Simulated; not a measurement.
# What goes wrong in a band-gap calculation: PbI2 (P-3m1)

Aim: a reference run on PbI2 (P-3m1), then inputs with one mistake each.

Method: DFT, PBE, plane waves, PAW.

In doubt: too few empty bands were carried (step 5), so the values of those runs are not to be relied on.

## 1. The starting structure

It takes space group P-3m1 (No. 164, trigonal). The conventional cell has a = 4.555 Å, b = 4.555 Å, c = 6.977 Å, α = 90.00°, β = 90.00°, γ = 120.00°. Nearest to Pb lie 6 I at 3.21 Å. Nearest to I lie 3 Pb at 3.21 Å. Farther neighbours and most contacts between anions are not listed.

As a file:

```cif
data_structure
_symmetry_space_group_name_H-M 'P 1'
_symmetry_Int_Tables_number 1
_cell_length_a 4.5550
_cell_length_b 4.5550
_cell_length_c 6.9770
_cell_angle_alpha 90.000
_cell_angle_beta 90.000
_cell_angle_gamma 120.000
_cell_volume 125.36
loop_
_atom_site_label
_atom_site_type_symbol
_atom_site_fract_x
_atom_site_fract_y
_atom_site_fract_z
_atom_site_occupancy
Pb1 Pb 0.00000 0.00000 0.00000 1
I2 I 0.33333 0.66667 0.26500 1
I3 I 0.66667 0.33333 0.73500 1
```

The cell and positions come from the Crystallography Open Database and are kept as given unless a step says otherwise. Spin-orbit coupling is left out unless a step names it. The default PAW set here is soft_2. Its files were made with PBE.

## 2. The sound run: PBE bands

Levels along a band path, at the cheap level, show where the edges lie and whether the meshes to come will hold them.

input.yaml reads:

```yaml
crystal:
  lattice:
    - [4.555, 0.0, 0.0]
    - [-2.2775, 3.9447457142, 0.0]
    - [0.0, 0.0, 6.977]
  atoms:
    - { symbol: Pb, position: [0.0, 0.0, 0.0] }
    - { symbol: I, position: [0.3333333333, 0.6666666667, 0.265] }
    - { symbol: I, position: [0.6666666667, 0.3333333333, 0.735] }
kpoints:
  mp_grid: { grid: [6, 6, 4] }
  band_path:
    path:
      - [[0.0, 0.0, 0.0], [0.5, 0.0, 0.0], [0.33333333, 0.33333333, 0.0], [0.0, 0.0, 0.0], [0.0, 0.0, 0.5], [0.5, 0.0, 0.5], [0.33333333, 0.33333333, 0.5], [0.0, 0.0, 0.5]]
      - [[0.5, 0.0, 0.5], [0.5, 0.0, 0.0]]
      - [[0.33333333, 0.33333333, 0.5], [0.33333333, 0.33333333, 0.0]]
    npoints: 10
hamiltonian:
  xc: pbe
scf:
  occupations: { method: fermi_dirac, width: 0.02 }
  n_extra_bands: 5
output:
  eigenvalues: true
  write_density: true
  write_potential: true
  elf: true
  volumetric_format: npy
```

Run with:

```sh
$ dft run input.yaml --threads 3 --pin off --max-ram 92160MiB --backend cuda --events-out ev --progress --plain --runs-dir out --devices 1 --max-vram 13GiB
```

Numbers of over 12 decimals in the logs are rounded to 6 here.

The log of the run:

```text
scf.n_extra_bands = 5 over 24 filled bands (N_el = 48.0): the run solves 29 bands
GPUs: using 1 of 1 available (devices: 1).
Engine: dft, x86_64-unknown-linux-gnu
Pseudopotentials: kind: paw
Pseudopotential: Pb, paw, valence charge 14, recommended cutoff 420 eV (normal), Pb.paw
Pseudopotential: I, paw, valence charge 17, recommended cutoff 420 eV (normal), I.paw
Functional definition: PBE
  parameter kappa = 0.804
  parameter beta = 0.066725
  exchange = pbe_x(kappa = kappa, mu = beta*pi^2/3)
  correlation = pbe_c(beta = beta)
device memory: the entry about to start is reckoned to put 1.5 GiB on a device that reports 55.3 GiB free (of which the cap on the GPU budget leaves the run 13.0 GiB)
GPU FFT provider: cuFFT
GPU libraries: cuBLAS 13.8.2, cuFFT 12.4.0, cuSOLVER 12.3.4
Crystal: 3 atoms, lattice volume = 125.365 Å³
Basis set: ecut = 420 eV, 2453 PW (Γ)
Bands: 29, of which v1, the nominal top of the filled ones, is band 24 counted from 1 (23 counted from 0)
Symmetry: 12 space group operations
Space group: P-3m1 (ITA 164), of the structure as read, at distance tolerance 5.0e-5 Å
k-points: 24 of 144
Non-local potential: Pb, projectors of the file, l = 0: 2, l = 1: 2, l = 2: 2, l = 3: 2
Non-local potential: I, projectors of the file, l = 0: 2, l = 1: 2, l = 2: 2, l = 3: 2
PAW form: soft (Blöchl's): semilocal exchange-correlation on the pseudo side does not see the compensation charge
PAW one-centre angular grid: Pb, 590 points (default); XC on 64 Gauss nodes
PAW one-centre angular grid: I, 590 points (default); XC on 64 Gauss nodes
Initial density: superposition of atomic densities (neutral atoms: chi_scale 0, normalization atom), corrected by the library's trained network
Initial wavefunctions: pseudopotential atomic-orbital guess
GPU buffer pool allocated for 49152 grid points (all kernels)
GPU transforms: local potential and band sums: pruned to the plane-wave sphere, on 30×32×48
Functional: x = pbe(κ = 0.804, μ = 0.219515), c = pbe(β = 0.066725)
SCF iter   1: F=—  HF=-26934.181357 eV  |F-HF|=—  |Δ(HF+E_count)|=         —  Δρ=6.03e-4  dr2=3.00e-4  ethr=1.77e-3  ⟨swp⟩=9.4  Hψ=3799  notcnv=0
preconditioner: auto → Resta (q_TF=auto, 2.325 Å⁻¹)  ε∞=2.7  [insulator: Δε(μ)=2.218 eV  Ē_g=13.441 eV  σ=0.020 eV  W_gap=1.00  n_scr=22 (ndim 8)  ℏωp=17.5 eV  f_vac=0.121  D(μ)=0.00/eV (n_scr^D=0)  ε∞_Penn≈2.7]
SCF iter   2: F=—  HF=-26934.181013 eV  |F-HF|=—  |Δ(HF+E_count)|=   3.44e-4  Δρ=3.77e-4  dr2=1.76e-4  ethr=6.25e-7  ⟨swp⟩=3.0  Hψ=1872  notcnv=0  defer=23
SCF iter   3: F=—  HF=-26934.181143 eV  |F-HF|=—  |Δ(HF+E_count)|=   1.29e-4  Δρ=2.30e-4  dr2=4.22e-5  ethr=3.66e-7  ⟨swp⟩=3.0  Hψ=1248  notcnv=0  defer=23
SCF iter   4: F=—  HF=-26934.181348 eV  |F-HF|=—  |Δ(HF+E_count)|=   2.05e-4  Δρ=5.60e-5  dr2=3.05e-6  ethr=8.79e-8  ⟨swp⟩=2.0  Hψ=1312  notcnv=0  defer=23
SCF iter   5: F=—  HF=-26934.181350 eV  |F-HF|=—  |Δ(HF+E_count)|=   2.19e-6  Δρ=3.28e-5  dr2=1.42e-6  ethr=6.35e-9  ⟨swp⟩=3.0  Hψ=1244  notcnv=0  defer=23
SCF iter   6: F=—  HF=-26934.181350 eV  |F-HF|=—  |Δ(HF+E_count)|=   3.17e-7  Δρ=1.04e-5  dr2=1.02e-7  ethr=2.96e-9  ⟨swp⟩=2.0  Hψ=1248  notcnv=0  defer=23
SCF iter   7: F=-26934.181350 eV  HF=-26934.181350 eV  |F-HF|=8.73e-11  |Δ(HF+E_count)|=   3.74e-8  Δρ=1.08e-6  dr2=1.55e-9  ethr=2.08e-10  ⟨swp⟩=7.9  Hψ=2146  notcnv=0
SCF 1 converged in 7 iterations: F = -26934.181350 eV  dr2 = 1.55e-9
[...]
device memory: the entry about to start is reckoned to put 1.6 GiB on a device that reports 55.3 GiB free (of which the cap on the GPU budget leaves the run 13.0 GiB)
NSCF: frozen V_eff on 93 k-points
SCF converged after 7 iterations
Free energy (F): -26934.181350 eV
Harris-Foulkes:  -26934.181350 eV  (|F-HF|=8.73e-11)
Internal energy: -26934.181350 eV  (E = F + TS)
E sigma→0 (E₀):  -26934.181350 eV
Fermi energy:    6.271632 eV
--- Per-component energies (eV) ---
  E_band       = -870.791516
  E_kinetic    = 664.331155
  E_local      = -5494.362159  (includes V_loc(G=0)·N_el)
  E_nonlocal   = 168.040645
  E_hartree    = 2671.608632
  E_xc         = -477.278430
  E_vxc        = -389.779150  (∫ρ·V_xc dr)
  E_paw        = -20034.835838  (= ΣΔE_a)
  E_vpaw       = -1162.239163  (= ΣTr[D̂ρ^β])
  E_aug_tail   = 0.000029  (compensation charges beyond the density's cutoff)
  E_ewald      = -4431.685384
  E_smearing   = -0.000000  (= −TS)
  E_closure    = 0.000000  (closes the sum)
  Σ components = -26934.181350   (vs F -26934.181350, Δ=0.00e0)
--- Band table (eV; the first three rows and the last of 24) ---
  k-point 0: bands = [... 20 lower, 4.1314, 4.2225, 4.2225, 4.4456, 7.6208, 8.5174, 8.5174, 11.5697, ... 1 higher]
  k-point 1: bands = [... 20 lower, 4.0422, 4.3332, 4.3332, 4.8959, 7.5014, 8.4220, 8.4220, 11.6840, ... 1 higher]
  k-point 2: bands = [... 20 lower, 3.9965, 4.4008, 4.4008, 5.1626, 7.3783, 8.3307, 8.3307, 11.5786, ... 1 higher]
  k-point 23: bands = [... 20 lower, 2.4819, 4.3862, 4.3862, 5.0775, 8.5341, 8.5341, 9.3304, 12.2156, ... 1 higher]
```

It took 7.7 s on 1 × NVIDIA H100 80GB HBM3 (shared by 6 runs) with 3 threads of AMD EPYC 7R13 (Zen 3), shared host; peak memory 0.96 GiB.

This step gave:

```
filled bands         : 24
gap                  : 2.216 eV
valence top at       : A
conduction bottom at : A
least direct gap     : 2.216 eV
```

The gap is direct, at (0.000, 0.000, 0.500).

## 3. Faulty input 1

input.yaml, the sections that differ from step 2:

```yaml
kpoints:
  mp_grid: { grid: [6, 6, 4] }
  band_path:
    path:
      - [0.0, 0.0, 0.0]
      - [0.5, 0.0, 0.0]
      - [0.33333333, 0.33333333, 0.0]
      - [0.0, 0.0, 0.5]
      - [0.5, 0.0, 0.5]
      - [0.33333333, 0.33333333, 0.5]
    npoints: 1
scf:
  occupations: { method: fixed }
  n_extra_bands: 5
  max_iter: 3
output:
  eigenvalues: true
# crystal, hamiltonian: as in step 2
```

The log of the run:

```text
scf.n_extra_bands = 5 over 24 filled bands (N_el = 48.0): the run solves 29 bands
GPUs: using 1 of 1 available (devices: 1).
Engine: dft, x86_64-unknown-linux-gnu
Pseudopotentials: kind: paw
Pseudopotential: Pb, paw, valence charge 14, recommended cutoff 420 eV (normal), Pb.paw
Pseudopotential: I, paw, valence charge 17, recommended cutoff 420 eV (normal), I.paw
Functional definition: PBE
  parameter kappa = 0.804
  parameter beta = 0.066725
  exchange = pbe_x(kappa = kappa, mu = beta*pi^2/3)
  correlation = pbe_c(beta = beta)
device memory: the entry about to start is reckoned to put 1.5 GiB on a device that reports 43.4 GiB free (of which the cap on the GPU budget leaves the run 13.0 GiB)
GPU FFT provider: cuFFT
GPU libraries: cuBLAS 13.8.2, cuFFT 12.4.0, cuSOLVER 12.3.4
Crystal: 3 atoms, lattice volume = 125.365 Å³
Basis set: ecut = 420 eV, 2453 PW (Γ)
Bands: 29, of which v1, the nominal top of the filled ones, is band 24 counted from 1 (23 counted from 0)
Symmetry: 12 space group operations
Space group: P-3m1 (ITA 164), of the structure as read, at distance tolerance 5.0e-5 Å
k-points: 24 of 144
Non-local potential: Pb, projectors of the file, l = 0: 2, l = 1: 2, l = 2: 2, l = 3: 2
Non-local potential: I, projectors of the file, l = 0: 2, l = 1: 2, l = 2: 2, l = 3: 2
PAW form: soft (Blöchl's): semilocal exchange-correlation on the pseudo side does not see the compensation charge
PAW one-centre angular grid: Pb, 590 points (default); XC on 64 Gauss nodes
PAW one-centre angular grid: I, 590 points (default); XC on 64 Gauss nodes
Initial density: superposition of atomic densities (neutral atoms: chi_scale 0, normalization atom), corrected by the library's trained network
Initial wavefunctions: pseudopotential atomic-orbital guess
GPU buffer pool allocated for 49152 grid points (all kernels)
GPU transforms: local potential and band sums: pruned to the plane-wave sphere, on 30×32×48
Functional: x = pbe(κ = 0.804, μ = 0.219515), c = pbe(β = 0.066725)
SCF iter   1: F=—  HF=-26934.180797 eV  |F-HF|=—  |Δ(HF+E_count)|=         —  Δρ=4.92e-4  dr2=2.09e-4  ethr=1.77e-3  ⟨swp⟩=11.0  Hψ=8315  notcnv=0
preconditioner: auto → Resta (q_TF=auto, 2.325 Å⁻¹)  ε∞=2.7  [insulator: Δε(μ)=2.218 eV  Ē_g=13.441 eV  n_scr=22 (ndim 8)  ℏωp=17.5 eV  f_vac=0.121  ε∞_Penn≈2.7]
SCF iter   2: F=—  HF=-26934.181153 eV  |F-HF|=—  |Δ(HF+E_count)|=   3.56e-4  Δρ=2.82e-4  dr2=5.76e-5  ethr=4.35e-7  ⟨swp⟩=4.8  Hψ=3008  notcnv=0
SCF iter   3: F=—  HF=-26934.181343 eV  |F-HF|=—  |Δ(HF+E_count)|=   1.90e-4  Δρ=4.80e-5  dr2=4.45e-6  ethr=1.20e-7  ⟨swp⟩=5.0  Hψ=2981  notcnv=0
Error: did not converge after 3 iterations: dr2 = 4.45e-6 (threshold 1.00e-7), under the density mixer `msr1`, which `scf.mixing.algorithm: auto` chose by the deck's other keys (type `scf.mixing.algorithm: msr1` to keep it); at k-index 2, counted from 0 in this SCF's own list of k-points, the highest band that the last eigensolve's fill by count filled, 5.162856 eV, and the lowest that it left empty, 7.378696 eV, lay [...]
```

Elapsed: 6.1 s, on 1 × NVIDIA H100 80GB HBM3 (shared by 6 runs) with 3 threads; peak memory 0.93 GiB.

Q: What is the fault?

No converged result was reached; the numbers in the log don't describe the system.

The program's message: “Error: did not converge after 3 iterations: dr2 = 4.45e-6 (threshold 1.00e-7), under the density mixer `msr1`, which `scf.mixing.algorithm: auto` chose by the deck's other keys (type `scf.mixing.algor …”

The fault: too few SCF iterations. The loop ends before the density is self-consistent.

## 4. Faulty input 2

input.yaml, the sections that differ from step 3:

```yaml
kpoints:
  mp_grid: { grid: [1, 1, 1] }
scf:
  occupations: { method: fermi_dirac, width: 0.02 }
  n_extra_bands: 5
output:
  eigenvalues: true
  write_density: true
  write_potential: true
  elf: true
  volumetric_format: npy
# crystal, hamiltonian: as in step 3
```

The log of the run:

```text
[...]
GPUs: using 1 of 1 available (devices: 1).
[...]
GPU FFT provider: cuFFT
GPU libraries: cuBLAS 13.8.2, cuFFT 12.4.0, cuSOLVER 12.3.4
Crystal: 3 atoms, lattice volume = 125.365 Å³
Basis set: ecut = 420 eV, 2453 PW (Γ)
Bands: 29, of which v1, the nominal top of the filled ones, is band 24 counted from 1 (23 counted from 0)
Symmetry: 12 space group operations
[...]
k-points: 1
[...]
GPU buffer pool allocated for 49152 grid points (all kernels)
[...]
SCF iter   1: F=—  HF=-26927.736319 eV  |F-HF|=—  |Δ(HF+E_count)|=         —  Δρ=1.85e-2  dr2=1.21e0  ethr=1.77e-3  ⟨swp⟩=10.0  Hψ=157  notcnv=0
[...]
SCF iter   8: F=-26927.496241 eV  HF=-26927.496241 eV  |F-HF|=2.65e-8  |Δ(HF+E_count)|=   3.24e-7  Δρ=4.17e-6  dr2=2.27e-8  ethr=2.08e-10  ⟨swp⟩=11.0  Hψ=121  notcnv=0
SCF 1 converged in 8 iterations: F = -26927.496241 eV  dr2 = 2.27e-8
[...]
SCF converged after 8 iterations
Free energy (F): -26927.496241 eV
[...]
Internal energy: -26927.496241 eV  (E = F + TS)
E sigma→0 (E₀):  -26927.496241 eV
Fermi energy:    6.357530 eV
[...]
--- Band table (eV) ---
  k-point 0: bands = [... 20 lower, 4.5640, 4.7310, 4.7310, 4.9269, 7.7881, 8.5131, 8.5131, 11.8341, ... 1 higher]
```

Wall time 4.1 s (1 × NVIDIA H100 80GB HBM3 (shared by 6 runs) with 3 threads); peak memory 0.87 GiB; 2.1 s of CPU time.

It printed:

| Quantity | Value |
| --- | --- |
| Fermi energy | 6.358 eV |
| gap | 2.861 eV |
| least direct gap | 2.861 eV |

Question: What is the fault?

The run ended normally, though the input holds a fault or crude settings.

The fault: gap read at the zone centre alone. One k point gives a poor density, and only the levels at Γ. The gap by band count reads 2.86 eV against 2.22 eV.

## 5. Faulty input 3

input.yaml, the sections that differ from step 4:

```yaml
kpoints:
  mp_grid: { grid: [6, 6, 4] }
  band_path:
    path:
      - [0.0, 0.0, 0.0]
      - [0.5, 0.0, 0.0]
      - [0.33333333, 0.33333333, 0.0]
      - [0.0, 0.0, 0.5]
      - [0.5, 0.0, 0.5]
      - [0.33333333, 0.33333333, 0.5]
    npoints: 1
scf:
  occupations: { method: fermi_dirac, width: 2.5 }
  n_extra_bands: 14
# crystal, hamiltonian, output: as in step 4
```

The log of the run:

```text
[...]
GPUs: using 1 of 1 available (devices: 1).
[...]
GPU FFT provider: cuFFT
GPU libraries: cuBLAS 13.8.2, cuFFT 12.4.0, cuSOLVER 12.3.4
Crystal: 3 atoms, lattice volume = 125.365 Å³
Basis set: ecut = 420 eV, 2453 PW (Γ)
Bands: 38, of which v1, the nominal top of the filled ones, is band 24 counted from 1 (23 counted from 0)
Symmetry: 12 space group operations
[...]
k-points: 24 of 144
[...]
GPU buffer pool allocated for 49152 grid points (all kernels)
[...]
SCF iter   1: F=—  HF=-26950.641967 eV  |F-HF|=—  |Δ(HF+E_count)|=         —  Δρ=2.56e-2  dr2=2.45e0  ethr=1.77e-3  ⟨swp⟩=11.0  Hψ=5041  notcnv=0
[...]
SCF iter   7: F=-26950.054526 eV  HF=-26950.054526 eV  |F-HF|=3.74e-8  |Δ(HF+E_count)|=   9.91e-7  Δρ=7.90e-6  dr2=6.61e-8  ethr=2.08e-10  ⟨swp⟩=3.2  Hψ=3201  notcnv=0
WARN: the bands leave out some 3.497e-2 electrons a cell, over the threshold 1e-3 (by scf.eigensolver.empty_state_threshold): the first level above them, at 15.7839 eV, would hold 4.411e-2 of 2 at k-index 2, k = (0.0000, 0.0000, -0.5000) — raise scf.n_extra_bands (try 109 bands in all)
SCF 1 converged in 7 iterations: F = -26950.054526 eV  dr2 = 6.61e-8
[...]
NSCF: frozen V_eff on 6 k-points
SCF converged after 7 iterations
Free energy (F): -26950.054526 eV
[...]
Internal energy: -26914.581593 eV  (E = F + TS)
E sigma→0 (E₀):  -26932.318059 eV
Entropy (-TS):   -35.472933 eV (-11824.311 meV/atom)
Fermi energy:    6.304075 eV
[...]
--- Band table (eV; the first three rows and the last of 24) ---
  k-point 0: bands = [... 20 lower, 3.4834, 3.4834, 3.4988, 3.7216, 7.6153, 8.6945, 8.6945, 11.1229, ... 10 higher]
  k-point 1: bands = [... 20 lower, 3.3716, 3.6047, 3.6047, 4.3148, 7.5065, 8.6007, 8.6007, 11.2256, ... 10 higher]
  k-point 2: bands = [... 20 lower, 3.3297, 3.6610, 3.6610, 4.6124, 7.3938, 8.5123, 8.5123, 11.1852, ... 10 higher]
  k-point 23: bands = [... 20 lower, 1.9861, 3.6300, 3.6300, 4.5053, 8.4412, 8.4412, 9.3338, 11.6248, ... 10 higher]
```

Wall time 8.8 s (1 × NVIDIA H100 80GB HBM3 (shared by 6 runs) with 3 threads); peak memory 0.96 GiB; 5.2 s of CPU time.

It printed:

* Fermi energy: 6.304 eV
* gap: 2.781 eV
* least direct gap: 2.781 eV

Question: What is the fault?

The run ended normally, though the input holds a fault or crude settings.

The fault: smearing of electronvolts. Such a width moves electrons across the gap and changes the density. The gap by band count reads 2.78 eV against 2.22 eV.

## 6. Faulty input 4

input.yaml, the sections that differ from step 5:

```yaml
kpoints:
  mp_grid: { grid: [3, 3, 3] }
scf:
  occupations: { method: fermi_dirac, width: 0.02 }
  n_extra_bands: 5
output:
  eigenvalues: true
# crystal, hamiltonian: as in step 5
```

The log of the run:

```text
[...]
GPUs: using 1 of 1 available (devices: 1).
[...]
GPU FFT provider: cuFFT
GPU libraries: cuBLAS 13.8.2, cuFFT 12.4.0, cuSOLVER 12.3.4
Crystal: 3 atoms, lattice volume = 125.365 Å³
Basis set: ecut = 420 eV, 2453 PW (Γ)
Bands: 29, of which v1, the nominal top of the filled ones, is band 24 counted from 1 (23 counted from 0)
Symmetry: 12 space group operations
[...]
k-points: 7 of 27
[...]
GPU buffer pool allocated for 49152 grid points (all kernels)
[...]
SCF iter   1: F=—  HF=-26934.174103 eV  |F-HF|=—  |Δ(HF+E_count)|=         —  Δρ=6.48e-4  dr2=3.74e-4  ethr=1.77e-3  ⟨swp⟩=9.1  Hψ=1046  notcnv=0
[...]
SCF iter   7: F=-26934.173167 eV  HF=-26934.173167 eV  |F-HF|=2.62e-9  |Δ(HF+E_count)|=   1.21e-7  Δρ=1.77e-6  dr2=4.03e-9  ethr=2.08e-10  ⟨swp⟩=8.1  Hψ=730  notcnv=0
SCF 1 converged in 7 iterations: F = -26934.173167 eV  dr2 = 4.03e-9
[...]
SCF converged after 7 iterations
Free energy (F): -26934.173167 eV
[...]
Internal energy: -26934.173167 eV  (E = F + TS)
E sigma→0 (E₀):  -26934.173167 eV
Fermi energy:    6.237953 eV
[...]
--- Band table (eV; the first three rows and the last of 7) ---
  k-point 0: bands = [... 20 lower, 4.1344, 4.2260, 4.2260, 4.4443, 7.6201, 8.5188, 8.5188, 11.5699, ... 1 higher]
  k-point 1: bands = [... 20 lower, 4.0202, 4.3726, 4.3726, 5.0357, 7.4399, 8.3770, 8.3770, 11.6413, ... 1 higher]
  k-point 2: bands = [... 20 lower, 3.2390, 4.0994, 4.4137, 4.8431, 8.0379, 8.8478, 9.3819, 10.5950, ... 1 higher]
  k-point 6: bands = [... 20 lower, 2.5576, 4.1948, 4.1948, 4.9358, 8.7626, 8.7626, 9.4385, 11.9678, ... 1 higher]
```

Wall time 6.5 s (1 × NVIDIA H100 80GB HBM3 (shared by 6 runs) with 3 threads); peak memory 0.9 GiB; 3.6 s of CPU time.

It printed:

| Item | Value |
| --- | --- |
| Fermi energy | 6.238 eV |
| gap | 2.404 eV |
| least direct gap | 2.404 eV |

What is wrong here?

The run ended normally, though the input holds a fault or crude settings.

The fault: gap read off a coarse mesh, no band path. The gap is then the least over a few points, which may miss the edges; the density is rough too. The gap by band count reads 2.40 eV against 2.22 eV.

## 7. What came out

| Quantity | Value |
| --- | --- |
| sound run | gap 2.22 eV |
| too few SCF iterations | not converged |
| gap read at the zone centre alone | converged, gap 2.86 eV |
| smearing of electronvolts | converged, gap 2.78 eV |
| gap read off a coarse mesh, no band path | converged, gap 2.40 eV |

**Reading.** 3 of the 4 faulty inputs ran to the end and printed a gap: a normal exit is no proof of a sound input, and warnings, forces and pressure in the log are worth a look.

[Paths, hosts, dates, memory and timing lines, banners, echoed tables and standing remarks are left out of the program output.]

[Logs are printed without paths, hosts, clocks, repeated set-up lines and the standing remarks that a program may print on its own settings, such as how far it seeks lower states.]

[Runs of the session that timed out or met a known fault of the program may be left out.]

[Cells called generated may have been cut or substituted from an entry of the Crystallography Open Database or the Materials Project.]

[Hosts, paths, dates, database ids (printed as entryN), source tags and the programs' standing remarks are cut or masked in the printed files.]
